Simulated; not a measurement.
# TlCl: doping and the phonons, part 2 of 3

Aim: how do added electrons or holes change the phonons of TlCl? The cell was relaxed beforehand at this level; its volume lies 10.9 % under that of the starting entry.

DFT LDA, scalar-relativistic, plane waves, PAW.

So far: Set-up; Tight relaxation; Ground state, charge -0.2 e/cell. The relaxed cell has a = 6.197 Å (conventional setting).

## Step 4: Phonons, charge -0.2 e/cell

Phonons follow from the second derivative of the energy, found here by linear response.

input.yaml

```yaml
crystal:
  lattice:
    - [0.0, 3.0984315571, 3.0984315571]
    - [3.0984315571, 0.0, 3.0984315571]
    - [3.0984315571, 3.0984315571, 0.0]
  atoms:
    - { symbol: Tl, position: [0.0, 0.0, 0.0] }
    - { symbol: Cl, position: [0.5, 0.5, 0.5] }
total_charge: -0.2
kpoints:
  mp_grid: { grid: [10, 10, 10] }
hamiltonian:
  xc: lda
scf:
  occupations: { method: fermi_dirac, width: 0.1 }
  n_extra_bands: 8
output:
  eigenvalues: true
phonons:
  method: dfpt
  qmesh: [2, 2, 2]
  temperatures: { t_max: 1000, t_step: 50 }
  qpath:
    path:
      - [[0.0, 0.0, 0.0], [0.5, 0.0, 0.5], [0.625, 0.25, 0.625]]
      - [[0.375, 0.375, 0.75], [0.0, 0.0, 0.0], [0.5, 0.5, 0.5], [0.5, 0.25, 0.75], [0.5, 0.0, 0.5]]
    npoints: 10
```

Run with:

```bash
dft run input.yaml --threads 4 --pin off --max-ram 8192MiB --backend cpu --events-out ev --progress --plain --runs-dir out
```

Numbers of over 12 decimals in the logs are rounded to 6 here.

Log:

```text
[...]
Crystal: 2 atoms, lattice volume = 59.492 Å³
Basis set: ecut = 420 eV, 1211 PW (Γ), exchange–correlation on 60×60×60 points (8 copies of the dense FFT grid, shifted against one another)
Bands: 19, of which v1, the nominal top of the filled ones, is band 10 counted from 1 (9 counted from 0)
Symmetry: 48 space group operations
k-points: 47 of 1000
[...]
SCF iter   1: F=—  HF=-12191.121188 eV  |F-HF|=—  |Δ(HF+E_count)|=         —  Δρ=2.02e-2  dr2=3.09e-1  ethr=1.77e-3  ⟨swp⟩=6.3  Hψ=4720  notcnv=0  defer=25
[...]
SCF iter  10: F=-12190.993186 eV  HF=-12190.993186 eV  |F-HF|=1.82e-12  |Δ(HF+E_count)|=  3.64e-12  Δρ=2.28e-8  dr2=3.19e-13  ethr=1.00e-12  ⟨swp⟩=10.0  Hψ=4078  notcnv=0
SCF 1 converged in 10 iterations: F = -12190.993186 eV  dr2 = 3.19e-13
[...]
NSCF: frozen V_eff on 47 k-points
[...]
DFPT response loops at q = (0, 0, 0) (fractional): preconditioner auto → Kerker (q_TF=auto, 2.279 Å⁻¹) (partly filled bands, converged f_vac=0.018); β = 1.00, the filter's whole step (`scf.mixing.beta` (0.50) is not read by the response loops under this deck's `scf.mixing.preconditioner`; to damp them name `kerker` or `kerker_dos`, under which they read `scf.mixing.beta`, and type it under 1.00, their step now; both keys bind the ground state too); Broyden in place of MSR1
[...]
SCF converged after 10 iterations
Free energy (F): -12190.993186 eV
[...]
Internal energy: -12190.973613 eV  (E = F + TS)
E sigma→0 (E₀):  -12190.983400 eV
Entropy (-TS):   -0.019573 eV (-9.787 meV/atom)
Fermi energy:    7.300889 eV
[...]
--- Band table (eV; the first three rows and the last of 47) ---
  k-point 0: bands = [... 6 lower, 0.4066, 2.3910, 2.3910, 2.3910, 11.8415, 11.8415, 11.8415, 13.2232, ... 5 higher]
  k-point 1: bands = [... 6 lower, 0.1824, 2.4137, 2.4137, 2.6679, 10.8050, 11.3688, 11.3688, 13.1410, ... 5 higher]
  k-point 2: bands = [... 6 lower, -0.2540, 2.4748, 2.4748, 3.2622, 9.3036, 10.5453, 10.5453, 12.9936, ... 5 higher]
  k-point 46: bands = [... 6 lower, 0.1129, 1.1657, 1.4680, 3.5016, 9.0778, 9.5797, 9.6514, 13.5165, ... 5 higher]
--- Phonons (Γ-DFPT): 2 representative perturbations + reference (Σ response iterations 6) ---
  ASR residual: 3.559e-5 → 0.000e0 eV/Å²; symmetrization residual: 8.997e-7 eV/Å²
  ASR residual per site (eV/Å²): 2.83e-6 3.56e-5
  Γ frequencies (cm⁻¹): 0.00 0.00 0.00 102.71 102.71 102.71
--- Phonons (arbitrary-q DFPT): 3 irreducible q on the 2×2×2 mesh ---
  q = [0.0000, 0.0000, 0.0000] (star 1, of the zone-centre solve; hermiticity 1.54e-6, symmetrization 8.78e-12): 0.00 0.00 0.00 102.71 102.71 102.71
  q = [0.0000, 0.0000, -0.5000] (star 4, 2 solved perturbations on 282 of 1000 k-point pairs; hermiticity 1.99e-13, symmetrization 5.07e-12): 39.92 39.92 64.93 126.83 126.83 143.13
  q = [0.0000, -0.5000, -0.5000] (star 3, 4 solved perturbations in 546 linear systems a pass and spin channel, the states on 171 of 1000 k-point pairs; hermiticity 9.87e-6, symmetrization 4.56e-13): -16.24 -12.84 -12.84 84.92 93.60 93.60
  sum rule: each row above includes the acoustic sum rule's correction from the zone centre's row sums; it moved no ω² by more than (0.52 cm⁻¹)²
  mesh force constants: q→R imaginary residual 4.33e-17; ASR residual 3.559e-5 → 0.000e0 eV/Å²; symmetrization residual 1.554e-15 eV/Å²
  interpolated dispersion: 62 rows × 6 modes
  density of states and harmonic sums: on the 18×18×18 q-mesh, interpolated from the force constants of a 2×2×2 supercell (no non-analytic term)
  largest difference from the sums on the solved wave vectors: F 4.13e-1 eV, S 5.41e-4 and C_V 1.28e-4 eV/K
  zero-point energy: 0.027894 eV/cell   skipped modes (ω ≤ 0): 12, of them read as no rigid motion or as one in doubt: 9 (1.595e-2 modes/cell left out, lowest -16.24 cm⁻¹)   left out of the sums: 2.74e-3 of the cell's modes: C_V's classical limit lies that fraction below 3 k_B per atom; for a crystal, a wire or a layer, F and S can be off by more, and a phonons.interpolated_qmesh denser along its periods is the remedy for the sampling
```

Elapsed: 22 s, on 4 threads of Arm Neoverse V2, shared host; peak memory 0.86 GiB.

Numbers from this step:

```yaml
gamma_frequencies: 0, 0, 0, 102.7, 102.7, 102.7 cm⁻¹ (negative: imaginary), no LO-TO term
lowest_on_path: -16.24 cm⁻¹
zero_point_energy: 0.02789 eV/cell
point_group: m-3m
unstable_on_mesh: yes
share_imaginary: 0.0021
highest_frequency: 142.7 cm⁻¹
mean_frequency: 75.2 cm⁻¹
phonon_gap: 64.6, 85.2 cm⁻¹, widest gap in the spectrum
```

No LO-TO term. The phonon branches at the labelled points (cm⁻¹):

| point | branch 1 | branch 2 | branch 3 | branch 4 | branch 5 | branch 6 |
| --- | --- | --- | --- | --- | --- | --- |
| Γ | 0 | 0 | 0 | 103 | 103 | 103 |
| halfway | 24 | 24 | 47 | 102 | 113 | 113 |
| X | -16 | -13 | -13 | 85 | 94 | 94 |
| halfway | 12 | 14 | 22 | 90 | 96 | 98 |
| U | 29 | 30 | 42 | 101 | 102 | 108 |
| jump to K | 29 | 30 | 42 | 101 | 102 | 108 |
| halfway | 31 | 35 | 52 | 112 | 122 | 122 |
| Γ | 0 | 0 | 0 | 103 | 103 | 103 |
| halfway | 31 | 31 | 48 | 115 | 115 | 124 |
| L | 40 | 40 | 65 | 127 | 127 | 143 |
| halfway | 37 | 38 | 56 | 113 | 115 | 126 |
| W | 28 | 28 | 45 | 102 | 104 | 104 |
| halfway | 17 | 19 | 32 | 93 | 97 | 100 |
| X | -16 | -13 | -13 | 85 | 94 | 94 |

The phonon branches as a text plot (rows in cm⁻¹):

```
    140 |                                      *****
    133 |                                    **     **
    127 |                    ***            *  *****  *
    120 |                   ******         * **     ** *
    113 |   *****          * **** **      ***         ***
    107 | *****  *       ****    *****  ***            *****
    100 |**    ** **   ****           **                 ******
     93 |        *  *****                                    ****
     87 |         ******                                       **
     80 |
     73 |
     67 |                                       ***
     60 |                                     **   ***
     53 |                   *****            *        **
     47 |      **          *     *          *           ****
     40 |    **  *       ** ****  **       *   ********     **
     34 |   *           *  *******        * ***        **
     27 |  *   *  **     **      ****      *             **** *
     20 |   *** **     **         ***    **                 **
     14 | **      **   *            **  **                    *
      7 | *         *                *  *                      *
      0 |*                            **
     -6 |           * *                                        *
    -13 |            **                                        **
         Γ           X  U|K            Γ         L        W     X
```

Tetrahedra on 18 18 18, mean over bins of 2 cm⁻¹. The phonon density of states by wavenumber; read off at these points:

| wavenumber (cm⁻¹) | phonon density of states (1/cm⁻¹/cell) |
| --- | --- |
| -15.0 | 3.0e-5 |
| -10.0 | 8.9e-4 |
| -5.0 | 9.2e-4 |
| 0.0 | 0.00137 |
| 5.0 | 0.00206 |
| 10.0 | 0.00411 |
| 15.0 | 0.0106 |
| 20.0 | 0.0226 |
| 25.0 | 0.0577 |
| 30.0 | 0.102 |
| 35.0 | 0.159 |
| 37.0 | 0.184 |
| 40.0 | 0.0739 |
| 45.0 | 0.0340 |
| 50.0 | 0.0495 |
| 55.0 | 0.0526 |
| 60.0 | 0.0223 |
| 65.0 | 0.00161 |
| 70.0 | 0 |
| 75.0 | 0 |
| 80.0 | 0 |
| 85.0 | 6.8e-4 |
| 90.0 | 0.00785 |
| 95.0 | 0.0216 |
| 100.0 | 0.0516 |
| 105.0 | 0.100 |
| 110.0 | 0.115 |
| 113.0 | 0.120 |
| 115.0 | 0.116 |
| 120.0 | 0.106 |
| 125.0 | 0.0505 |
| 130.0 | 0.0195 |
| 135.0 | 0.0123 |
| 140.0 | 0.00617 |

The highest branch reaches 143 cm⁻¹ on this path, at L. A branch goes imaginary (drawn negative), down to -16.2 cm⁻¹ at X, so this structure is not a minimum of the harmonic energy.

## Step 5: Self-consistent run, charge -0.08 e/cell

input.yaml, the sections that differ from step 4:

```yaml
total_charge: -0.08
output:
  forces: true
  stress: true
  eigenvalues: true
  populations: true
# crystal, kpoints, hamiltonian, scf: as in step 4
# phonons: removed
```

Log:

```text
[...]
Crystal: 2 atoms, lattice volume = 59.492 Å³
Basis set: ecut = 420 eV, 1211 PW (Γ)
Bands: 19, of which v1, the nominal top of the filled ones, is band 10 counted from 1 (9 counted from 0)
Symmetry: 48 space group operations
[...]
k-points: 47 of 1000
[...]
k-point 1: bands = [... 6 lower, 0.2152, 2.4546, 2.4546, 2.7073, 10.8510, 11.4076, 11.4076, 13.2135, ... 5 higher]
  k-point 2: bands = [... 6 lower, -0.2197, 2.5156, 2.5156, 3.2993, 9.3555, 10.5867, 10.5867, 13.0724, ... 5 higher]
  k-point 46: bands = [... 6 lower, 0.1427, 1.2130, 1.5134, 3.5348, 9.1229, 9.6370, 9.7116, 13.5770, ... 5 higher]
--- Löwdin populations: 2 sites ---
  site symbol       q [e]
     0     Tl     12.8266
     1     Cl      7.2223
  spilling = 0.001550 (of n_electrons = 20.080000)
[key lines of the parts left out:]
SCF converged after 7 iterations
Free energy (F): -12191.855298 eV
Fermi energy:    7.025149 eV
P = ⅓ Tr σ = -0.1038 GPa (-1.038 kbar)
```

Run time: 0.9 s. Hardware: 4 threads; peak memory 0.34 GiB.

## Step 6: Phonons, charge -0.08 e/cell

input.yaml, the sections that differ from step 5:

```yaml
output:
  eigenvalues: true
phonons:
  method: dfpt
  qmesh: [2, 2, 2]
  temperatures: { t_max: 1000, t_step: 50 }
  qpath:
    path:
      - [[0.0, 0.0, 0.0], [0.5, 0.0, 0.5], [0.625, 0.25, 0.625]]
      - [[0.375, 0.375, 0.75], [0.0, 0.0, 0.0], [0.5, 0.5, 0.5], [0.5, 0.25, 0.75], [0.5, 0.0, 0.5]]
    npoints: 10
# crystal, total_charge, kpoints, hamiltonian, scf: as in step 5
```

Log:

```text
[...]
Crystal: 2 atoms, lattice volume = 59.492 Å³
Basis set: ecut = 420 eV, 1211 PW (Γ), exchange–correlation on 60×60×60 points (8 copies of the dense FFT grid, shifted against one another)
Bands: 19, of which v1, the nominal top of the filled ones, is band 10 counted from 1 (9 counted from 0)
Symmetry: 48 space group operations
k-points: 47 of 1000
[...]
Γ frequencies (cm⁻¹): 0.00 0.00 0.00 95.83 95.83 95.83
--- Phonons (arbitrary-q DFPT): 3 irreducible q on the 2×2×2 mesh ---
[...]
interpolated dispersion: 62 rows × 6 modes
[...]
zero-point energy: 0.028455 eV/cell   skipped modes (ω ≤ 0): 3   left out of the sums: 8.57e-5 of the cell's modes: C_V's classical limit lies that fraction below 3 k_B per atom; for a crystal, a wire or a layer, F and S can be off by more, and a phonons.interpolated_qmesh denser along its periods is the remedy for the sampling
[key lines of the parts left out:]
SCF converged after 10 iterations
Free energy (F): -12191.855299 eV
Fermi energy:    7.025095 eV
```

It took 22 s on 4 threads; peak memory 0.84 GiB; 83 s of CPU time.

## Step 7: Ground state, charge -0.02 e/cell

input.yaml, the sections that differ from step 6:

```yaml
total_charge: -0.02
output:
  forces: true
  stress: true
  eigenvalues: true
  populations: true
# crystal, kpoints, hamiltonian, scf: as in step 6
# phonons: removed
```

Log:

```text
[...]
Crystal: 2 atoms, lattice volume = 59.492 Å³
Basis set: ecut = 420 eV, 1211 PW (Γ)
Bands: 19, of which v1, the nominal top of the filled ones, is band 10 counted from 1 (9 counted from 0)
Symmetry: 48 space group operations
[...]
k-points: 47 of 1000
[...]
k-point 1: bands = [... 6 lower, 0.2327, 2.4769, 2.4769, 2.7288, 10.8752, 11.4279, 11.4279, 13.2518, ... 5 higher]
  k-point 2: bands = [... 6 lower, -0.2013, 2.5379, 2.5379, 3.3196, 9.3829, 10.6084, 10.6084, 13.1141, ... 5 higher]
  k-point 46: bands = [... 6 lower, 0.1586, 1.2383, 1.5379, 3.5531, 9.1465, 9.6677, 9.7437, 13.6089, ... 5 higher]
--- Löwdin populations: 2 sites ---
  site symbol       q [e]
     0     Tl     12.7769
     1     Cl      7.2144
  spilling = 0.001435 (of n_electrons = 20.020000)
[key lines of the parts left out:]
SCF converged after 6 iterations
Free energy (F): -12192.271229 eV
Fermi energy:    6.804665 eV
P = ⅓ Tr σ = -0.0383 GPa (-0.383 kbar)
```

It took 0.88 s on 4 threads; peak memory 0.34 GiB.

## Step 8: Phonons, charge -0.02 e/cell

input.yaml, the sections that differ from step 7:

```yaml
output:
  eigenvalues: true
phonons:
  method: dfpt
  qmesh: [2, 2, 2]
  temperatures: { t_max: 1000, t_step: 50 }
  qpath:
    path:
      - [[0.0, 0.0, 0.0], [0.5, 0.0, 0.5], [0.625, 0.25, 0.625]]
      - [[0.375, 0.375, 0.75], [0.0, 0.0, 0.0], [0.5, 0.5, 0.5], [0.5, 0.25, 0.75], [0.5, 0.0, 0.5]]
    npoints: 10
# crystal, total_charge, kpoints, hamiltonian, scf: as in step 7
```

Log:

```text
[...]
Crystal: 2 atoms, lattice volume = 59.492 Å³
Basis set: ecut = 420 eV, 1211 PW (Γ), exchange–correlation on 60×60×60 points (8 copies of the dense FFT grid, shifted against one another)
Bands: 19, of which v1, the nominal top of the filled ones, is band 10 counted from 1 (9 counted from 0)
Symmetry: 48 space group operations
k-points: 47 of 1000
[...]
k-point 46: bands = [... 6 lower, 0.1586, 1.2383, 1.5378, 3.5530, 9.1465, 9.6676, 9.7436, 13.6089, ... 5 higher]
[...]
ASR residual: 3.942e-5 → 0.000e0 eV/Å²; symmetrization residual: 2.150e-6 eV/Å²
  ASR residual per site (eV/Å²): 2.94e-5 3.94e-5
  Γ frequencies (cm⁻¹): 0.00 0.00 0.00 91.27 91.27 91.27
--- Phonons (arbitrary-q DFPT): 3 irreducible q on the 2×2×2 mesh ---
[...]
interpolated dispersion: 62 rows × 6 modes
[...]
[key lines of the parts left out:]
SCF converged after 8 iterations
Free energy (F): -12192.271230 eV
Fermi energy:    6.804614 eV
```

Wall time 22 s (4 threads); peak memory 0.84 GiB; 83 s of CPU time.

No LO-TO term. The phonon branches at the labelled points (cm⁻¹):

| point | branch 1 | branch 2 | branch 3 | branch 4 | branch 5 | branch 6 |
| --- | --- | --- | --- | --- | --- | --- |
| Γ | 0 | 0 | 0 | 91 | 91 | 91 |
| halfway | 30 | 30 | 47 | 99 | 109 | 109 |
| X | -8 | 10 | 10 | 72 | 83 | 83 |
| halfway | 20 | 25 | 30 | 78 | 86 | 91 |
| U | 31 | 39 | 47 | 94 | 96 | 109 |
| jump to K | 31 | 39 | 47 | 94 | 96 | 109 |
| halfway | 32 | 37 | 55 | 106 | 122 | 130 |
| Γ | 0 | 0 | 0 | 91 | 91 | 91 |
| halfway | 31 | 31 | 53 | 110 | 110 | 131 |
| L | 38 | 38 | 70 | 128 | 128 | 162 |
| halfway | 37 | 41 | 61 | 111 | 114 | 138 |
| W | 38 | 38 | 45 | 99 | 99 | 101 |
| halfway | 27 | 31 | 35 | 84 | 92 | 92 |
| X | -8 | 10 | 10 | 72 | 83 | 83 |

The phonon branches as a text plot (rows in cm⁻¹):

```
    159 |                                      *****
    152 |                                     *     *
    145 |                                    *       *
    137 |                    ***                      *
    130 |                   *   *           *   ***    *
    123 |                  * *****            **   **
    116 |                   *    *         * *       ** *
    109 |    ****         ** **** **      * *         ***
    102 |  ***** *       * **    ****    ***            ****
     95 |***    * **    ***         ******               * ***
     88 |        *  * ***                                    ***
     81 |            ***                                      * *
     73 |         *****                          **            **
     66 |                                     ***  ***
     59 |                   ****             *        **
     52 |                  *    **          *           *
     45 |    *****       ******            *             ***
     38 |   *     **    *** ***** **      *   ****************
     31 |    *****     *****   ***  *       **              ***
     24 |  **     **   **         **     ***                  *
     17 | **        * *             **  **                     *
      9 | *          **              *  *                       *
      2 |*                            **
     -5 |            *                                          *
         Γ           X  U|K            Γ         L        W     X
```

Between step 4 and this run (charge -0.02 e/cell) the value for the highest frequency moves from 143 cm⁻¹ to 162 cm⁻¹ (+13 %).

## Step 9: Self-consistent run, charge 0 e/cell

input.yaml, the sections that differ from step 8:

```yaml
output:
  forces: true
  stress: true
  eigenvalues: true
  populations: true
# crystal, kpoints, hamiltonian, scf: as in step 8
# total_charge: removed
# phonons: removed
```

Log:

```text
[...]
Crystal: 2 atoms, lattice volume = 59.492 Å³
Basis set: ecut = 420 eV, 1211 PW (Γ)
Bands: 18, of which v1, the nominal top of the filled ones, is band 10 counted from 1 (9 counted from 0)
Symmetry: 48 space group operations
[...]
k-points: 47 of 1000
[...]
k-point 1: bands = [... 6 lower, 0.2388, 2.4847, 2.4847, 2.7363, 10.8835, 11.4349, 11.4349, 13.2649, ... 4 higher]
  k-point 2: bands = [... 6 lower, -0.1949, 2.5458, 2.5458, 3.3268, 9.3923, 10.6158, 10.6158, 13.1285, ... 4 higher]
  k-point 46: bands = [... 6 lower, 0.1642, 1.2471, 1.5464, 3.5595, 9.1546, 9.6783, 9.7547, 13.6199, ... 4 higher]
--- Löwdin populations: 2 sites ---
  site symbol       q [e]
     0     Tl     12.7602
     1     Cl      7.2119
  spilling = 0.001397 (of n_electrons = 20.000000)
[key lines of the parts left out:]
SCF converged after 6 iterations
Free energy (F): -12192.404529 eV
Fermi energy:    5.797455 eV
P = ⅓ Tr σ = -0.0034 GPa (-0.034 kbar)
```

Elapsed: 0.72 s, on 4 threads; peak memory 0.34 GiB.

At this level the gap is 1.73 eV on the k-mesh of the self-consistent run, which can miss the band edges.

[end of part 2 of 3]

[Launcher and loader lines and one remark on files are left out of these logs.]

[Logs are printed without paths, hosts, clocks, repeated set-up lines and the standing remarks that a program may print on its own settings, such as how far it seeks lower states.]

[Hosts, paths, dates, database ids (printed as entryN), source tags and the programs' standing remarks are cut or masked in the printed files.]
